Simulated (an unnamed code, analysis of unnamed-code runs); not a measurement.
**Ba2ZrO4(001): segregation of V_Ba**

Question: does neutral V_Ba prefer the (001) surface of Ba2ZrO4 or the inside, and by how much? The same defect is put at one site in each of several layers from the top towards the middle of one slab. Model: a cell of 56 host atoms with 1 Ba taken out.

Method: plane-wave PAW DFT, PBE; a slab with vacuum, neutral defects, in the unnamed code.

### 1. Set-up

The cell holds 55 atoms: 15 Ba, 8 Zr and 32 O. Its edges and angles: a = 8.407 Å, b = 8.407 Å, c = 24.000 Å, α = 90.0°, β = 90.0°, γ = 90.0°. It derives from Ba2ZrO4 (space group I4/mmm), repeated 2×2×1. Vacuum lies along c. Nearest the centre at fractional (0.735, 0.751, 0.724): O22 at 2.68 Å, O8 at 2.68 Å, O50 at 2.81 Å, O38 at 2.92 Å, O23 at 2.92 Å, O51 at 2.92 Å, O49 at 3.27 Å, O36 at 3.28 Å.

Coordinates:

```xyz
55
Lattice="8.4071 0.0000 0.0000 0.0000 8.4071 0.0000 0.0000 0.0000 24.0000" Properties=species:S:1:pos:R:3
Ba    1.9782    2.1091   17.3750
Ba    4.2088    4.0942    6.6090
Ba    4.2078    4.2417   10.6178
Ba    2.1410    2.1086   13.3625
Zr    4.2049    4.2028   15.3972
Zr    2.0984    2.1103    8.5836
O     2.4025    2.1049    6.5200
O     4.2050    4.5059   17.4616
O     4.1635    2.1090   15.6117
O     2.1033    4.2537   15.3962
O     4.2058    4.0157   13.2505
O     1.9092    2.1151   10.7308
O     2.1218    4.2119    8.5783
O     4.2079    2.0957    8.7963
Ba    2.2181    6.3116   17.3723
Ba    4.2075    8.5372    6.6078
Ba    4.2090    8.3815   10.6181
Ba    2.0773    6.3130   13.3637
Zr    4.2047    8.4222   15.3974
Zr    2.1142    6.3137    8.5839
O     1.8097    6.3168    6.5201
O     4.2099    8.1195   17.4618
O     4.2459    6.3127   15.1873
O     2.1032    8.3713   15.4016
O     4.1992    8.6096   13.2504
O     2.3026    6.3102   10.7310
O     2.0911    8.4155    8.5866
O     4.2081    6.3284    8.3681
Ba    6.4206    2.1084   17.3724
Ba    8.4106    4.3339    6.6079
Ba    8.4127    4.1777   10.6182
Ba    6.2813    2.1095   13.3639
Zr    8.4083    4.2186   15.3977
Zr    6.3177    2.1102    8.5839
O     6.0130    2.1134    6.5202
O     8.4134    3.9148   17.4613
O     8.4496    2.1090   15.1859
O     6.3068    4.1676   15.4016
O     8.4029    4.4067   13.2503
O     6.5061    2.1068   10.7310
O     6.2946    4.2120    8.5864
O     8.4115    2.1250    8.3680
Ba    8.4126    8.2976    6.6090
Ba    8.4112    8.4454   10.6178
Ba    6.3449    6.3122   13.3623
Zr    8.4084    8.4063   15.3976
Zr    6.3020    6.3139    8.5838
O     6.6061    6.3090    6.5199
O     8.4081    8.7106   17.4611
O     8.3672    6.3125   15.6124
O     6.3067    8.4574   15.3960
O     8.4093    8.2185   13.2501
O     6.1129    6.3188   10.7308
O     6.3252    8.4155    8.5783
O     8.4115    6.2991    8.7962
```

The cell's shortest repeat is 8.4 Å.

### 2. The clean slab

The slab is cut stoichiometric, symmetric and without a dipole, at the in-plane lattice of the database's bulk structure, and all its atoms relax. Miller indices refer to pymatgen's conventional standard cell, whose axes can be ordered otherwise than in the space-group symbol.

Contents of slab/input.yaml:

```yaml
crystal:
  lattice:
    - [4.203543, 0.0, 0.0]
    - [0.0, 4.203543, 0.0]
    - [0.0, 0.0, 24.0]
  atoms:
    - { symbol: Ba, position: [0.5, 0.5, 0.7243454] }
    - { symbol: Ba, position: [1.0, 1.0, 0.2756546] }
    - { symbol: Ba, position: [1.0, 1.0, 0.4419154] }
    - { symbol: Ba, position: [0.5, 0.5, 0.5580846] }
    - { symbol: Zr, position: [1.0, 1.0, 0.641215] }
    - { symbol: Zr, position: [0.5, 0.5, 0.358785] }
    - { symbol: O, position: [0.5, 0.5, 0.2704517] }
    - { symbol: O, position: [1.0, 1.0, 0.7295483] }
    - { symbol: O, position: [1.0, 0.5, 0.641215] }
    - { symbol: O, position: [0.5, 1.0, 0.641215] }
    - { symbol: O, position: [1.0, 1.0, 0.5528817] }
    - { symbol: O, position: [0.5, 0.5, 0.4471183] }
    - { symbol: O, position: [0.5, 1.0, 0.358785] }
    - { symbol: O, position: [1.0, 0.5, 0.358785] }
basis:
  ecutwfc: 420
  xc_grid: 2
hamiltonian:
  xc: pbe
  pseudopotentials: { kind: paw, paw: { folder: soft_1 } }
kpoints:
  mp_grid: { grid: [4, 4, 1] }
scf:
  occupations: { method: fermi_dirac, width: 0.01 }
  max_iter: 100
relax:
  f_tol: 0.01
  max_steps: 100
  random_displacement: { amplitude: 0.03, seed: 1708 }
output:
  forces: true
  eigenvalues: true
```

Launch:

```
> dft run input.yaml --threads 32 --pin off --max-ram 84787MiB --backend cuda --events-out ev --progress --plain --runs-dir out --max-vram 78GiB
```

What it wrote:

```text
[... repeated set-up lines and file paths are left out, and long positions are rounded to six places ...]
[...]
Engine: dft, aarch64-unknown-linux-gnu
[...]
Pseudopotential: Ba, paw, valence charge 10, recommended cutoff 420 eV (normal), soft_1/Ba.paw
Pseudopotential: Zr, paw, valence charge 12, recommended cutoff 420 eV (normal), soft_1/Zr.paw
Pseudopotential: O, paw, valence charge 6, recommended cutoff 420 eV (normal), soft_1/O.paw
Functional definition: PBE
[...]
Crystal: 14 atoms, lattice volume = 424.075 Å³
Basis set: ecut = 420 eV, 8189 PW (Γ), exchange–correlation on 60×60×324 points (8 copies of the dense FFT grid, shifted against one another)
Bands: 70, of which v1, the nominal top of the filled ones, is band 56 counted from 1 (55 counted from 0)
[...]
k-points: 10 of 16 (time reversal used)
[...]
SCF 2 converged in 7 iterations: F = -36728.207064 eV  dr2 = 4.00e-6
[...]
relax step   7: F+E_penalty+E_count = -36728.40938845 eV  Δ(F+E_penalty+E_count) = -3.556e-8 eV  max|allowed force component| = 5.102e-3 eV/Å  Δτ_max = 0.0000 Å  (2 SCF iters, accepted)
[...]
relax step  10: F+E_penalty+E_count = -36728.40868138 eV  Δ(F+E_penalty+E_count) = +9.067e-4 eV  max|allowed force component| = 5.433e-2 eV/Å  Δτ_max = 0.0660 Å  (8 SCF iters, dr2 threshold 2.03e-7 eV [...]
[...]
relax step  16: F+E_penalty+E_count = -36728.40994739 eV  Δ(F+E_penalty+E_count) = -1.174e-4 eV  max|allowed force component| = 1.143e-3 eV/Å  Δτ_max = 0.0119 Å  (7 SCF iters, accepted)
[...]
SCF converged after 7 iterations
[...]
--- Band table (eV; the first three rows and the last of 10) ---
[...]
--- Relaxed structure (17 steps of the walk, 11 accepted, 0 SCFs on fresh bases) ---
[...]
```

Wall time 16 s (1 × NVIDIA GB200 with 32 threads of Arm Neoverse V2, shared host); peak memory 1.1 GiB; 97 s of CPU time.

The steps of the relaxation:

```tsv
step	energy less that of the first step (eV)	largest force component (eV/Å)
1	0.0000	0.8398
2	0.1354	1.1215
3	-0.0308	0.4284
4	-0.0553	0.2901
5	-0.0663	0.0468
6	-0.0669	0.0051
7	-0.0669	0.0051
8	-0.0642	0.0883
9	-0.0671	0.0143
10	-0.0662	0.0543
11	-0.0670	0.0756
12	-0.0673	0.0066
13	-0.0669	0.0217
14	-0.0674	0.0302
15	-0.0669	0.0875
16	-0.0675	0.0011
17	-0.0675	0.0037
```

Relaxation steps 2, 8, 10, 11, 13, 15 were tried and not accepted.

The atoms that moved most (Å, from the sites as typed, ahead of the random displacement, the mean shift of all atoms taken out):

```tsv
atom	dx	dy	dz	length
Ba2	0.096	-0.001	0.008	0.096
O7	-0.094	0.002	0.021	0.096
Ba1	-0.094	0.004	-0.008	0.095
O8	0.092	-0.004	-0.020	0.095
O12	-0.032	0.001	0.019	0.037
O11	0.031	-0.002	-0.019	0.037
O13	-0.016	0.001	-0.022	0.028
O9	0.015	-0.001	0.022	0.027
```

The relaxed structure:

```xyz
14
Lattice="4.2035 0.0000 0.0000 0.0000 4.2035 0.0000 0.0000 0.0000 24.0000" Properties=species:S:1:pos:R:3
Ba    2.0105    2.1132   17.3674
Ba    4.3026    4.2105    6.6139
Ba    4.2206    4.2114   10.6140
Ba    2.0914    2.1099   13.3670
Zr    4.1929    4.2116   15.4023
Zr    2.1190    2.1098    8.5792
O     2.0112    2.1115    6.5021
O     4.2988    4.2073   17.4794
O     4.2220    2.1088   15.4022
O     2.1147    4.2096   15.3965
O     4.2379    4.2098   13.2410
O     2.0727    2.1107   10.7404
O     2.0883    4.2120    8.5792
O     4.1964    2.1104    8.5851
```

With the common shift taken out, atoms move by up to 0.10 Å from the bulk-cut sites, and by up to 0.02 Å along the normal.

On a dense mesh the slab's energy differs by under 1 meV an atom, so the sampling is kept; the layers are compared at one sampling, where most of this error should cancel, which was not tested.

### 3. Does the supercell reconstruct?

The clean supercell is relaxed from displaced atoms, since a reconstruction that only the larger cell allows would otherwise be counted to the defect.

Contents of pristine.relax/input.yaml:

```yaml
crystal:
  lattice:
    - [8.407086, 0.0, 0.0]
    - [0.0, 8.407086, 0.0]
    - [0.0, 0.0, 24.0]
  atoms:
    - { symbol: Ba, position: [0.23914156, 0.25136449, 0.72364317] }
    - { symbol: Ba, position: [0.51178588, 0.50082243, 0.27558096] }
    - { symbol: Ba, position: [0.50202303, 0.50093252, 0.44225131] }
    - { symbol: Ba, position: [0.24876919, 0.25096407, 0.5569583] }
[... 46 atom lines left out ...]
    - { symbol: O, position: [1.00219293, 0.75083096, 0.64175936] }
    - { symbol: O, position: [0.75154262, 1.00071773, 0.64152017] }
    - { symbol: O, position: [1.00409101, 1.00074308, 0.55170842] }
    - { symbol: O, position: [0.74654304, 0.75106659, 0.44751713] }
    - { symbol: O, position: [0.74840025, 1.00100808, 0.35746751] }
    - { symbol: O, position: [0.99914606, 0.75102989, 0.35771442] }
basis:
  ecutwfc: 420
  xc_grid: 2
hamiltonian:
  xc: pbe
  pseudopotentials: { kind: paw, paw: { folder: soft_1 } }
kpoints:
  mp_grid: { grid: [2, 2, 1] }
scf:
  occupations: { method: fermi_dirac, width: 0.01 }
  max_iter: 100
output:
  forces: true
relax:
  f_tol: 0.015
  max_steps: 80
  random_displacement: { amplitude: 0.05, seed: 1717 }
```

What it wrote:

```text
[...]
Crystal: 56 atoms, lattice volume = 1696.298 Å³
Basis set: ecut = 420 eV, 33125 PW (Γ), exchange–correlation on 120×120×324 points (8 copies of the dense FFT grid, shifted against one another)
Bands: 280, of which v1, the nominal top of the filled ones, is band 224 counted from 1 (223 counted from 0)
[...]
SCF 1 converged in 11 iterations: F = -146913.060608 eV  dr2 = 3.82e-6
[...]
relax step   1: F+E_penalty+E_count = -146913.06060751 eV  Δ(F+E_penalty+E_count) = +0.000e0 eV  max|allowed force component| = 1.579e0 eV/Å  Δτ_max = 0.0000 Å  (11 SCF iters, dr2 threshold 5.63e-6 eV [...]
[...]
SCF 2 converged in 7 iterations: F = -146912.624394 eV  dr2 = 1.74e-5
[...]
relax step   9: F+E_penalty+E_count = -146913.82286502 eV  Δ(F+E_penalty+E_count) = -6.455e-8 eV  max|allowed force component| = 1.111e-2 eV/Å  Δτ_max = 0.0000 Å  (3 SCF iters, accepted)
[...]
--- Relaxed structure (9 steps of the walk, 8 accepted, 0 SCFs on fresh bases) ---
[...]
```

Run time: 11 s. Hardware: 1 × NVIDIA GB200 with 32 threads; peak memory 1.4 GiB.

Atoms end at most 0.39 Å from the small cell's positions: the larger cell lets the slab distort, and the defects are built on the new structure.

### 4. The defect, layer by layer

Each layer's defect is relaxed from random displacements, at more than one total moment, because the electrons or holes left behind may pair or not. Layer 1 is shown in full.

Contents of layer1_M0.relax/input.yaml:

```yaml
crystal:
  lattice:
    - [8.407086, 0.0, 0.0]
    - [0.0, 8.407086, 0.0]
    - [0.0, 0.0, 24.0]
  atoms:
    - { symbol: Ba, position: [0.23529926, 0.2508716, 0.72395845] }
    - { symbol: Ba, position: [0.500623, 0.48698997, 0.27537451] }
    - { symbol: Ba, position: [0.50050072, 0.50453721, 0.44240744] }
    - { symbol: Ba, position: [0.25466424, 0.25080715, 0.55677057] }
    - { symbol: Zr, position: [0.5001613, 0.4999108, 0.6415499] }
    - { symbol: Zr, position: [0.24959539, 0.25100974, 0.35765104] }
    - { symbol: O, position: [0.2857731, 0.2503777, 0.27166735] }
    - { symbol: O, position: [0.50016898, 0.5359665, 0.72756778] }
    - { symbol: O, position: [0.49523485, 0.25086328, 0.65048831] }
    - { symbol: O, position: [0.2501793, 0.50597037, 0.64150951] }
    - { symbol: O, position: [0.50026755, 0.47766043, 0.55210275] }
    - { symbol: O, position: [0.22709614, 0.25159087, 0.44711858] }
    - { symbol: O, position: [0.25238807, 0.50099277, 0.35742787] }
    - { symbol: O, position: [0.50051852, 0.24927975, 0.36651143] }
    - { symbol: Ba, position: [0.26384225, 0.75074922, 0.72384488] }
    - { symbol: Ba, position: [0.50047501, 1.01547592, 0.27532374] }
    - { symbol: Ba, position: [0.50065365, 0.9969526, 0.44242226] }
    - { symbol: Ba, position: [0.2470905, 0.75090949, 0.55682007] }
    - { symbol: Zr, position: [0.50014289, 1.00180342, 0.64155963] }
    - { symbol: Zr, position: [0.25147954, 0.75100283, 0.35766319] }
    - { symbol: O, position: [0.21526071, 0.75137187, 0.27167198] }
    - { symbol: O, position: [0.50075085, 0.96579259, 0.72757619] }
    - { symbol: O, position: [0.50504155, 0.75087771, 0.63280463] }
    - { symbol: O, position: [0.25017289, 0.99574613, 0.64173501] }
    - { symbol: O, position: [0.49948883, 1.02408869, 0.55209992] }
    - { symbol: O, position: [0.27389054, 0.75057651, 0.44712454] }
    - { symbol: O, position: [0.24873175, 1.00099525, 0.35777582] }
    - { symbol: O, position: [0.50053837, 0.75274725, 0.34867019] }
    - { symbol: Ba, position: [0.76370998, 0.25079128, 0.72384846] }
    - { symbol: Ba, position: [1.00042263, 0.51550938, 0.27532949] }
    - { symbol: Ba, position: [1.00066542, 0.49692309, 0.44242696] }
    - { symbol: Ba, position: [0.74714345, 0.25092382, 0.55682893] }
    - { symbol: Zr, position: [1.00014473, 0.5017927, 0.64156981] }
    - { symbol: Zr, position: [0.75147148, 0.25100711, 0.35766234] }
    - { symbol: O, position: [0.71522476, 0.25138802, 0.27167481] }
    - { symbol: O, position: [1.00075599, 0.46565757, 0.72755214] }
    - { symbol: O, position: [1.00505208, 0.25085731, 0.63274436] }
    - { symbol: O, position: [0.75017121, 0.49571949, 0.64173258] }
    - { symbol: O, position: [0.99949791, 0.52416042, 0.55209612] }
    - { symbol: O, position: [0.77387995, 0.25059494, 0.44712679] }
    - { symbol: O, position: [0.74872338, 0.50100523, 0.35776815] }
    - { symbol: O, position: [1.00052689, 0.25275712, 0.3486655] }
    - { symbol: Ba, position: [1.00065854, 0.98698209, 0.27537434] }
    - { symbol: Ba, position: [1.00049304, 1.00455345, 0.44240656] }
    - { symbol: Ba, position: [0.75470591, 0.75082269, 0.55676361] }
    - { symbol: Zr, position: [1.00016101, 0.99991018, 0.64156726] }
    - { symbol: Zr, position: [0.74961109, 0.75101839, 0.3576589] }
    - { symbol: O, position: [0.78578078, 0.75043298, 0.27166176] }
    - { symbol: O, position: [1.0001209, 1.0361002, 0.72754563] }
    - { symbol: O, position: [0.99525854, 0.75085703, 0.6505166] }
    - { symbol: O, position: [0.75016939, 1.00598652, 0.64149969] }
    - { symbol: O, position: [1.0002604, 0.97756932, 0.55208924] }
    - { symbol: O, position: [0.72711615, 0.7516097, 0.44711531] }
    - { symbol: O, position: [0.75237001, 1.00100648, 0.3574305] }
    - { symbol: O, position: [1.00052837, 0.74925834, 0.36650778] }
basis:
  ecutwfc: 420
  xc_grid: 2
hamiltonian:
  xc: pbe
  pseudopotentials: { kind: paw, paw: { folder: soft_1 } }
kpoints:
  mp_grid: { grid: [2, 2, 1] }
scf:
  occupations: { method: fermi_dirac, width: 0.01 }
  max_iter: 100
output:
  forces: true
relax:
  f_tol: 0.03
  max_steps: 90
  random_displacement: { amplitude: 0.05, seed: 1709 }
```

What it wrote:

```text
[...]
Crystal: 55 atoms, lattice volume = 1696.298 Å³
Basis set: ecut = 420 eV, 33125 PW (Γ), exchange–correlation on 120×120×324 points (8 copies of the dense FFT grid, shifted against one another)
Bands: 274, of which v1, the nominal top of the filled ones, is band 219 counted from 1 (218 counted from 0)
[...]
k-points: 4
[...]
relax step   1: F+E_penalty+E_count = -140955.20411197 eV  Δ(F+E_penalty+E_count) = +0.000e0 eV  max|allowed force component| = 1.820e0 eV/Å  Δτ_max = 0.0000 Å  (24 SCF iters, dr2 threshold 2.25e-5 eV [...]
[...]
relax step   9: F+E_penalty+E_count = -140957.04812859 eV  Δ(F+E_penalty+E_count) = -8.139e-4 eV  max|allowed force component| = 2.405e-2 eV/Å  Δτ_max = 0.0240 Å  (12 SCF iters, dr2 threshold 1.24e-6  [...]
[...]
relax step  10: F+E_penalty+E_count = -140957.04812936 eV  Δ(F+E_penalty+E_count) = -7.742e-7 eV  max|allowed force component| = 2.413e-2 eV/Å  Δτ_max = 0.0000 Å  (7 SCF iters, accepted)
SCF converged after 7 iterations
[...]
--- Relaxed structure (10 steps of the walk, 10 accepted, 0 SCFs on fresh bases) ---
[...]
```

It took 15 s on 1 × NVIDIA GB200 with 32 threads; peak memory 1.5 GiB; 50 s of CPU time.

(Continued in part 2 of 2.)

[Logs are printed without paths, hosts, clocks, repeated set-up lines and the standing remarks that a program may print on its own settings, such as how far it seeks lower states.]

[Hosts, paths, dates, database ids (printed as entryN), source tags and the programs' standing remarks are cut or masked in the printed files.]

[Maps of the electrostatic potential energy from the unnamed code leave out the sawtooth potential of an applied field or a dipole correction, so their vacuum need not be flat.]
